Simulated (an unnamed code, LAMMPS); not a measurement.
# Liquid Na2CO3 at 1100 K (108 atoms) in motion

How do the atoms of liquid Na2CO3 at 1100 K (108 atoms) move, and what local order do they keep?

Main program and level: unnamed code; Kohn-Sham DFT, PBE, PAW (set soft_2), plane waves.

This is a report of a sequence of runs, with most program output left out.

## 1. Starting point

The cell holds 108 atoms: 18 C, 54 O and 36 Na. Cell: a = 11.684 Å, b = 11.684 Å, c = 11.684 Å, α = 90.0°, β = 90.0°, γ = 90.0°. 36 Na+, 18 CO3 2- placed at random, at 1.99 g/cm³; overlaps pushed apart, then 10 ps at 1500 K with harmonic planar carbonate ions with charges +1 on C and -1 on O; Joung-Cheatham ions (J. Phys. Chem. B 112, 9020 (2008)); charges of ions scaled by 0.8. Snapshot after 20 ps at 1100 K and fixed volume.

Before any run, some limits are plain. The network of bonds at the start is that of the classical potential that made the cell. Sampling is at Γ alone, for a cell whose shortest periodic width is 12 Å.

## 2. Making the structure

A classical potential supplies the starting structure, since it reaches far longer times than DFT.

This step: classical MD, harmonic planar carbonate ions with charges +1 on C and -1 on O; Joung-Cheatham ions (J. Phys. Chem. B 112, 9020 (2008)); charges of ions scaled by 0.8 (LAMMPS 22 Jul 2025 - Update 4).

in.lmp reads:

```
# liquid Na2CO3
units real
atom_style full
boundary p p p
bond_style harmonic
angle_style harmonic
dihedral_style opls
improper_style harmonic
special_bonds lj 0 0 0.5 coul 0 0 0.75
read_data data.lmp
neigh_modify delay 0 every 1 check yes one 4000
comm_modify cutoff 12.0
timestep 0.5
thermo_style custom step time temp pe press density
thermo_modify norm yes
# push overlapping molecules apart
pair_style soft 2.6
pair_coeff * * 0.0
variable a equal ramp(1,60)
fix ad all adapt 1 pair soft a * * v_a
velocity all create 1500 559724 mom yes dist gaussian
fix lim all nve/limit 0.03
fix lan all langevin 1500 1500 50 559725 zero yes
thermo 1000
run 3000 post no
unfix ad
pair_style lj/cut/coul/long 9.0
pair_modify mix arithmetic tail yes
pair_coeff 1 1 0.0860 3.4000   # C
pair_coeff 2 2 0.1553 3.1660   # O
pair_coeff 3 3 0.3526 2.1595   # Na
kspace_style pppm 1.0e-4
thermo 100
minimize 1e-5 1e-3 300 3000
# [... 15 lines left out ...]
compute msd all msd com yes
thermo 5000
fix md all nvt temp 1100 1100 100
run 20000 post no
print "== T1100: mean square displacement over the hold $(c_msd[4]:%.2f) A^2"
unfix md
uncompute msd
write_dump all custom T1100.dump id type xs ys zs modify sort id
```

Started as:

```console
> lmp -in in.lmp -log none -nocite
```

The input also reads data.lmp (atoms, bonds and types; not printed here).

## 3. Single point at the start

A single point comes first, to see the forces before anything moves.

input.yaml reads:

```yaml
crystal:
  lattice:
    - [11.6842, 0.0, 0.0]
    - [0.0, 11.6842, 0.0]
    - [0.0, 0.0, 11.6842]
  atoms:
    - { symbol: C, position: [0.55866, 0.77876, 0.05549] }
    - { symbol: O, position: [0.62249, 0.85808, 0.04134] }
    - { symbol: O, position: [0.60946, 0.70052, 0.99484] }
    - { symbol: O, position: [0.45433, 0.77731, 0.1032] }
    - { symbol: C, position: [0.47644, 0.81046, 0.66465] }
    - { symbol: O, position: [0.36894, 0.81966, 0.71108] }
    - { symbol: O, position: [0.53716, 0.89984, 0.69163] }
    - { symbol: O, position: [0.49467, 0.75328, 0.57361] }
    - { symbol: C, position: [0.54652, 0.56085, 0.26386] }
    - { symbol: O, position: [0.65294, 0.55355, 0.26717] }
    - { symbol: O, position: [0.50317, 0.46375, 0.24479] }
    - { symbol: O, position: [0.49148, 0.63191, 0.32351] }
    - { symbol: C, position: [0.18852, 0.26453, 0.28656] }
    - { symbol: O, position: [0.12092, 0.19344, 0.2474] }
    - { symbol: O, position: [0.18675, 0.36474, 0.23602] }
    - { symbol: O, position: [0.28632, 0.23499, 0.33738] }
    - { symbol: C, position: [0.63134, 0.33141, 0.88244] }
    - { symbol: O, position: [0.54799, 0.33079, 0.94777] }
    - { symbol: O, position: [0.66176, 0.41857, 0.83248] }
    - { symbol: O, position: [0.68345, 0.2369, 0.8694] }
    - { symbol: C, position: [0.81289, 0.80718, 0.37427] }
    - { symbol: O, position: [0.75942, 0.76589, 0.28676] }
    - { symbol: O, position: [0.8263, 0.7575, 0.47652] }
    - { symbol: O, position: [0.82876, 0.91093, 0.37783] }
    - { symbol: C, position: [0.11391, 0.80352, 0.14348] }
    - { symbol: O, position: [0.02301, 0.77224, 0.16655] }
    - { symbol: O, position: [0.13435, 0.90838, 0.16924] }
    - { symbol: O, position: [0.18776, 0.74071, 0.12657] }
    - { symbol: C, position: [0.2906, 0.5216, 0.91138] }
    - { symbol: O, position: [0.27457, 0.42198, 0.91251] }
    - { symbol: O, position: [0.34837, 0.55666, 0.99096] }
    - { symbol: O, position: [0.2299, 0.59148, 0.85864] }
    - { symbol: C, position: [0.0309, 0.2527, 0.76489] }
    - { symbol: O, position: [0.98853, 0.15098, 0.74934] }
    - { symbol: O, position: [0.06325, 0.28999, 0.6729] }
    - { symbol: O, position: [0.07288, 0.28188, 0.85718] }
    - { symbol: C, position: [0.50373, 0.02312, 0.35873] }
    - { symbol: O, position: [0.51838, 0.0774, 0.26508] }
    - { symbol: O, position: [0.57198, 0.03186, 0.45028] }
    - { symbol: O, position: [0.40893, 0.96044, 0.34841] }
    - { symbol: C, position: [0.29587, 0.05773, 0.96164] }
    - { symbol: O, position: [0.31495, 0.12243, 0.04588] }
    - { symbol: O, position: [0.36538, 0.98926, 0.91922] }
    - { symbol: O, position: [0.20547, 0.09113, 0.91136] }
    - { symbol: C, position: [0.85687, 0.17419, 0.11566] }
    - { symbol: O, position: [0.93374, 0.20382, 0.05288] }
    - { symbol: O, position: [0.78438, 0.24068, 0.15161] }
    - { symbol: O, position: [0.88458, 0.08115, 0.15851] }
    - { symbol: C, position: [0.77745, 0.26811, 0.47616] }
    - { symbol: O, position: [0.83921, 0.18511, 0.49024] }
    - { symbol: O, position: [0.79058, 0.36016, 0.53467] }
    - { symbol: O, position: [0.71042, 0.29244, 0.39694] }
    - { symbol: C, position: [0.90128, 0.51379, 0.04403] }
    - { symbol: O, position: [0.95478, 0.51642, 0.94508] }
    - { symbol: O, position: [0.95735, 0.48532, 0.13858] }
    - { symbol: O, position: [0.79403, 0.51846, 0.04663] }
    - { symbol: C, position: [0.14472, 0.97282, 0.53658] }
    - { symbol: O, position: [0.07335, 0.90486, 0.5884] }
    - { symbol: O, position: [0.21423, 0.02285, 0.60944] }
    - { symbol: O, position: [0.12123, 0.02639, 0.45381] }
    - { symbol: C, position: [0.40832, 0.39591, 0.60632] }
    - { symbol: O, position: [0.41714, 0.32342, 0.68305] }
    - { symbol: O, position: [0.50059, 0.44645, 0.57516] }
    - { symbol: O, position: [0.31161, 0.42846, 0.56814] }
    - { symbol: C, position: [0.14654, 0.63221, 0.51273] }
    - { symbol: O, position: [0.07477, 0.5775, 0.44188] }
    - { symbol: O, position: [0.13653, 0.61292, 0.61743] }
    - { symbol: O, position: [0.23205, 0.67989, 0.45699] }
    - { symbol: C, position: [0.9143, 0.84355, 0.83398] }
    - { symbol: O, position: [0.01647, 0.79901, 0.85732] }
    - { symbol: O, position: [0.83585, 0.79869, 0.88964] }
    - { symbol: O, position: [0.89852, 0.91369, 0.75598] }
    - { symbol: Na, position: [0.23489, 0.20701, 0.51744] }
    - { symbol: Na, position: [0.98514, 0.95311, 0.2815] }
    - { symbol: Na, position: [0.0772, 0.66173, 0.96413] }
    - { symbol: Na, position: [0.51306, 0.52766, 0.89402] }
    - { symbol: Na, position: [0.1199, 0.0802, 0.09396] }
    - { symbol: Na, position: [0.3401, 0.69251, 0.24222] }
    [... 24 atom lines left out ...]
    - { symbol: Na, position: [0.74432, 0.11498, 0.29212] }
    - { symbol: Na, position: [0.67854, 0.39483, 0.12768] }
    - { symbol: Na, position: [0.3357, 0.77568, 0.92714] }
    - { symbol: Na, position: [0.6712, 0.91403, 0.8393] }
    - { symbol: Na, position: [0.81909, 0.60007, 0.36532] }
    - { symbol: Na, position: [0.9851, 0.74619, 0.6478] }
kpoints:
  mp_grid: { grid: [1, 1, 1] }
hamiltonian:
  xc: pbe
scf:
  occupations: { method: fermi_dirac, width: 0.095 }
output:
  forces: true
```

Started as:

```console
> dft run input.yaml --threads 4 --pin off --max-ram 8192MiB --backend cpu --events-out ev --progress --plain --runs-dir out
```

It took 18 s on 4 threads of Arm Neoverse V2, shared host; peak memory 2.2 GiB; 70 s of CPU time.

The run gave:

| Item | Value |
| --- | --- |
| free energy | -88693.7793 eV |
| free energy per atom | -821.2387 eV/atom |
| SCF cycles | 10 |
| r.m.s. force component | 2.476 eV/Å |
| longest force | 13.74 eV/Å |
| Fermi energy | 4.01 eV |

The r.m.s. force component of 2.5 eV/Å sets the starting point.

Neighbours are counted within 3.09 Å (O-Na), 1.73 Å (O-C).

Length of the force by element and coordination:

| element | coordination | atoms | mean length of the force (eV/Å) | spread | least | most |
| --- | --- | --- | --- | --- | --- | --- |
| C | all | 18 | 4.43 | 1.99 | 1.05 | 8.92 |
| Na | all | 36 | 0.678 | 0.261 | 0.249 | 1.27 |
| Na | 3 | 2 | 0.867 | 0.0468 | 0.820 | 0.913 |
| Na | 4 | 3 | 0.951 | 0.292 | 0.567 | 1.27 |
| Na | 5 | 17 | 0.659 | 0.243 | 0.318 | 1.12 |
| Na | 6 | 10 | 0.573 | 0.259 | 0.249 | 1.02 |
| Na | 7 | 4 | 0.726 | 0.159 | 0.526 | 0.968 |
| O | all | 54 | 4.47 | 2.93 | 0.837 | 13.7 |
| O | 3 | 5 | 3.76 | 1.64 | 1.28 | 5.68 |
| O | 4 | 20 | 3.91 | 1.82 | 1.22 | 8.00 |
| O | 5 | 24 | 4.74 | 3.53 | 0.837 | 13.7 |
| O | 6 | 5 | 6.10 | 3.54 | 1.92 | 11.0 |

## 4. Dynamics at 1100 K

A Nosé–Hoover thermostat steers the temperature while disturbing the dynamics little. The time step is 1.0 fs.

input.yaml, as its differences from that of step 3:

```diff
@@ -15 +15,8 @@
   forces: true
+md:
+  timestep: 1.0
+  n_steps: 176
+  ensemble: nvt_nose_hoover
+  temperature: 1100
+  initial_velocities: maxwell_boltzmann
+  seed: 2436
```

Run time: 39 min. Hardware: 4 threads; peak memory 2.4 GiB.

The program notes that it switched symmetry off.

The trajectory, sampled:

| time (fs) | T (K) | potential (meV/atom) | conserved (meV/atom) |
| --- | --- | --- | --- |
| 0.0 | 1100 | 0.0 | 0.00 |
| 12.0 | 1489 | -51.2 | -0.39 |
| 23.0 | 1314 | -30.5 | -0.38 |
| 35.0 | 1342 | -37.4 | -0.07 |
| 47.0 | 1305 | -38.4 | -0.25 |
| 59.0 | 1544 | -75.4 | -0.55 |
| 70.0 | 1327 | -53.7 | -0.35 |
| 82.0 | 1135 | -35.1 | -0.27 |
| 94.0 | 1436 | -78.7 | -0.68 |
| 106.0 | 1447 | -84.2 | -0.65 |
| 117.0 | 1079 | -40.5 | -0.29 |
| 129.0 | 1301 | -72.1 | -0.56 |
| 141.0 | 1137 | -54.0 | -0.51 |
| 153.0 | 1108 | -52.5 | -0.39 |
| 164.0 | 1128 | -57.5 | -0.46 |
| 176.0 | 1317 | -84.4 | -0.55 |

Mean square displacement from the first frame to the last: C 0.49 Å², O 0.92 Å², Na 0.99 Å².

Table of mean square displacement by time lag:

| time lag (fs) | C (Å²) | Na (Å²) | O (Å²) |
| --- | --- | --- | --- |
| 1.0 | 2.9e-4 | 1.2e-4 | 2.2e-4 |
| 4.0 | 0.00439 | 0.00189 | 0.00344 |
| 8.0 | 0.0153 | 0.00750 | 0.0129 |
| 11.0 | 0.0246 | 0.0141 | 0.0225 |
| 19.0 | 0.0418 | 0.0411 | 0.0519 |
| 22.0 | 0.0451 | 0.0544 | 0.0629 |
| 26.0 | 0.0494 | 0.0746 | 0.0780 |
| 30.0 | 0.0553 | 0.0974 | 0.0944 |
| 33.0 | 0.0609 | 0.116 | 0.108 |
| 37.0 | 0.0694 | 0.142 | 0.129 |
| 40.0 | 0.0764 | 0.163 | 0.147 |
| 48.0 | 0.103 | 0.222 | 0.199 |
| 51.0 | 0.117 | 0.245 | 0.219 |
| 55.0 | 0.137 | 0.276 | 0.246 |
| 59.0 | 0.157 | 0.308 | 0.273 |
| 62.0 | 0.169 | 0.332 | 0.293 |
| 66.0 | 0.181 | 0.363 | 0.321 |
| 69.0 | 0.188 | 0.387 | 0.343 |
| 77.0 | 0.207 | 0.448 | 0.401 |
| 80.0 | 0.217 | 0.470 | 0.422 |
| 84.0 | 0.232 | 0.499 | 0.446 |
| 88.0 | 0.248 | 0.528 | 0.469 |

Over the second half of 176 fs the temperature averages 1224 K with swings of 123 K r.m.s. The conserved energy stays within 0.83 meV/atom, peak to peak. From first frame to last Na has the largest mean square displacement, 0.99 Å² at the end; the farthest move is 2.13 Å. The count of bonds goes from 245 in the first frame to 240 in the last, by one set of cutoffs: 48 pairs passed out of them and 43 came within. The run spans 0.18 ps, too short for its means to be equilibrium values.

## 5. Structure statistics late in the run

The g(r) is a mean over the second half; what follows it is taken at the last frame.

Bonds before and after, by the cutoffs listed below:

| pair | bonds before | bonds after | mean before (Å) | mean after (Å) | spread before (Å) | spread after (Å) |
| --- | --- | --- | --- | --- | --- | --- |
| O-Na | 191 | 186 | 2.534 | 2.520 | 0.254 | 0.262 |
| O-C | 54 | 54 | 1.266 | 1.319 | 0.049 | 0.060 |

Density 1.99 g/cm³, 14.77 Å³ an atom.

Mean of 14 frames. Pair distribution functions g(r), in bins of 0.2 Å:

| r (Å) | total | O-O | O-Na | O-C | Na-Na | Na-C | C-C |
| --- | --- | --- | --- | --- | --- | --- | --- |
| 1.10 | 0.06 | 0.00 | 0.00 | 0.35 | 0.00 | 0.00 | 0.00 |
| 1.30 | 3.08 | 0.00 | 0.00 | 18.50 | 0.00 | 0.00 | 0.00 |
| 1.50 | 0.29 | 0.00 | 0.00 | 1.72 | 0.00 | 0.00 | 0.00 |
| 1.70 | 0.00 | 0.00 | 0.00 | 0.00 | 0.00 | 0.00 | 0.00 |
| 1.90 | 0.05 | 0.00 | 0.14 | 0.00 | 0.00 | 0.00 | 0.00 |
| 2.10 | 0.84 | 1.15 | 1.65 | 0.00 | 0.00 | 0.00 | 0.00 |
| 2.30 | 1.79 | 3.12 | 2.96 | 0.00 | 0.00 | 0.15 | 0.00 |
| 2.50 | 1.00 | 0.32 | 2.38 | 0.00 | 0.02 | 1.05 | 0.00 |
| 2.70 | 0.82 | 0.08 | 1.52 | 0.00 | 0.34 | 2.31 | 0.00 |
| 2.90 | 0.84 | 0.29 | 1.08 | 0.07 | 0.62 | 2.90 | 0.00 |
| 3.10 | 0.80 | 0.65 | 0.72 | 0.12 | 1.01 | 2.40 | 0.00 |
| 3.30 | 0.97 | 0.91 | 0.69 | 0.34 | 1.77 | 2.32 | 0.00 |
| 3.50 | 0.99 | 1.08 | 0.69 | 0.54 | 1.95 | 1.60 | 0.00 |
| 3.70 | 1.04 | 1.33 | 0.84 | 0.88 | 1.35 | 1.14 | 0.26 |
| 3.90 | 1.06 | 1.10 | 1.04 | 1.21 | 1.29 | 0.68 | 0.57 |
| 4.10 | 1.03 | 0.99 | 1.02 | 1.54 | 0.90 | 0.54 | 1.07 |
| 4.30 | 1.06 | 0.98 | 1.11 | 1.55 | 0.87 | 0.38 | 1.79 |
| 4.50 | 1.06 | 1.10 | 0.98 | 1.47 | 1.08 | 0.33 | 2.09 |
| 4.70 | 1.00 | 1.17 | 0.79 | 1.47 | 1.06 | 0.20 | 2.00 |
| 4.90 | 1.03 | 1.12 | 0.88 | 1.41 | 0.95 | 0.55 | 1.95 |
| 5.10 | 1.04 | 1.19 | 0.97 | 1.22 | 0.86 | 0.68 | 1.62 |
| 5.30 | 0.98 | 1.02 | 0.93 | 1.04 | 0.96 | 0.77 | 1.65 |
| 5.50 | 0.99 | 1.01 | 1.00 | 0.96 | 0.88 | 0.98 | 1.17 |
| 5.70 | 0.99 | 0.99 | 0.99 | 0.91 | 0.85 | 1.25 | 1.08 |

Bonds by pair of elements; cutoffs follow the first minimum of g(r), held within bounds set by covalent radii, and pairs that aren't listed don't count as bonded:

| pair A-B | cutoff (Å) | bonds | mean length (Å) | spread (Å) | shortest (Å) | B about A | A about B |
| --- | --- | --- | --- | --- | --- | --- | --- |
| O-Na | 3.09 | 186 | 2.52 | 0.262 | 1.97 | 3.44 | 5.17 |
| O-C | 1.73 | 54 | 1.32 | 0.06 | 1.14 | 1 | 3 |

How many atoms have how many bonded neighbours:

| element | mean | 2 | 3 | 4 | 5 | 6 | 7 |
| --- | --- | --- | --- | --- | --- | --- | --- |
| C | 3 | 0 | 18 | 0 | 0 | 0 | 0 |
| Na | 5.17 | 0 | 1 | 9 | 11 | 13 | 2 |
| O | 4.44 | 1 | 4 | 23 | 22 | 4 | 0 |

Bond angles, per cent of each kind in bins of 5°:

| angle (°) | O-Na-O | Na-O-Na | C-O-Na | O-C-O |
| --- | --- | --- | --- | --- |
| 45–50 | 3.2 | 0.0 | 0.5 | 0.0 |
| 50–55 | 4.7 | 0.0 | 0.0 | 0.0 |
| 55–60 | 2.5 | 0.0 | 0.0 | 0.0 |
| 60–65 | 0.5 | 0.0 | 1.1 | 0.0 |
| 65–70 | 2.2 | 2.0 | 1.1 | 0.0 |
| 70–75 | 3.0 | 4.5 | 4.8 | 0.0 |
| 75–80 | 4.2 | 8.2 | 5.9 | 0.0 |
| 80–85 | 7.9 | 11.0 | 5.4 | 0.0 |
| 85–90 | 7.4 | 15.9 | 13.4 | 0.0 |
| 90–95 | 7.2 | 6.5 | 6.5 | 0.0 |
| 95–100 | 7.7 | 5.3 | 10.2 | 0.0 |
| 100–105 | 5.5 | 8.2 | 5.9 | 0.0 |
| 105–110 | 6.9 | 6.5 | 5.4 | 1.8 |
| 110–115 | 4.5 | 3.3 | 5.9 | 14.8 |
| 115–120 | 4.5 | 1.2 | 3.2 | 37.0 |
| 120–125 | 4.7 | 3.7 | 3.2 | 31.5 |
| 125–130 | 4.0 | 2.9 | 4.3 | 13.0 |
| 130–135 | 4.0 | 4.1 | 5.4 | 1.8 |
| 135–140 | 3.2 | 2.9 | 2.7 | 0.0 |
| 140–145 | 1.7 | 2.0 | 3.2 | 0.0 |
| 145–150 | 3.2 | 2.9 | 4.3 | 0.0 |
| 150–155 | 3.2 | 1.6 | 2.7 | 0.0 |
| 155–160 | 1.2 | 2.5 | 1.6 | 0.0 |
| 160–165 | 1.5 | 1.6 | 2.1 | 0.0 |
| 165–170 | 0.7 | 0.8 | 1.1 | 0.0 |
| 170–175 | 0.7 | 2.0 | 0.0 | 0.0 |
| 175–180 | 0.0 | 0.4 | 0.0 | 0.0 |

Bond angles (no mean is given where the spread exceeds 20°):

| angle | count | mean (°) | spread (°) |
| --- | --- | --- | --- |
| O-Na-O | 404 | - | - |
| Na-O-Na | 245 | - | - |
| C-O-Na | 186 | - | - |
| O-C-O | 54 | 120 | 4.8 |

Bond length by coordination (bonds to H left out):

| element | coordination | atoms | mean bond length (Å) |
| --- | --- | --- | --- |
| Na | 3 | 1 | 2.40 |
| Na | 4 | 9 | 2.47 |
| Na | 5 | 11 | 2.52 |
| Na | 6 | 13 | 2.54 |
| Na | 7 | 2 | 2.56 |
| O | 2 | 1 | 2.04 |
| O | 3 | 4 | 1.98 |
| O | 4 | 23 | 2.18 |
| O | 5 | 22 | 2.30 |
| O | 6 | 4 | 2.42 |

For some of the pairs, g(r) has its first main peak near 2.2 Å (O-O), 2.4 Å (O-Na), 1.3 Å (O-C), 3.5 Å (Na-Na) and 2.8 Å (Na-C). Counting bonds as in the table, all C atoms have 3, 36 % of Na atoms have 6 and 43 % of O atoms have 4 bonded neighbours.

(Part 1 of 2 ends here.)

[Logs are printed without paths, hosts, clocks, repeated set-up lines and the standing remarks that a program may print on its own settings, such as how far it seeks lower states.]

[Hosts, paths, dates, database ids (printed as entryN), source tags and the programs' standing remarks are cut or masked in the printed files.]
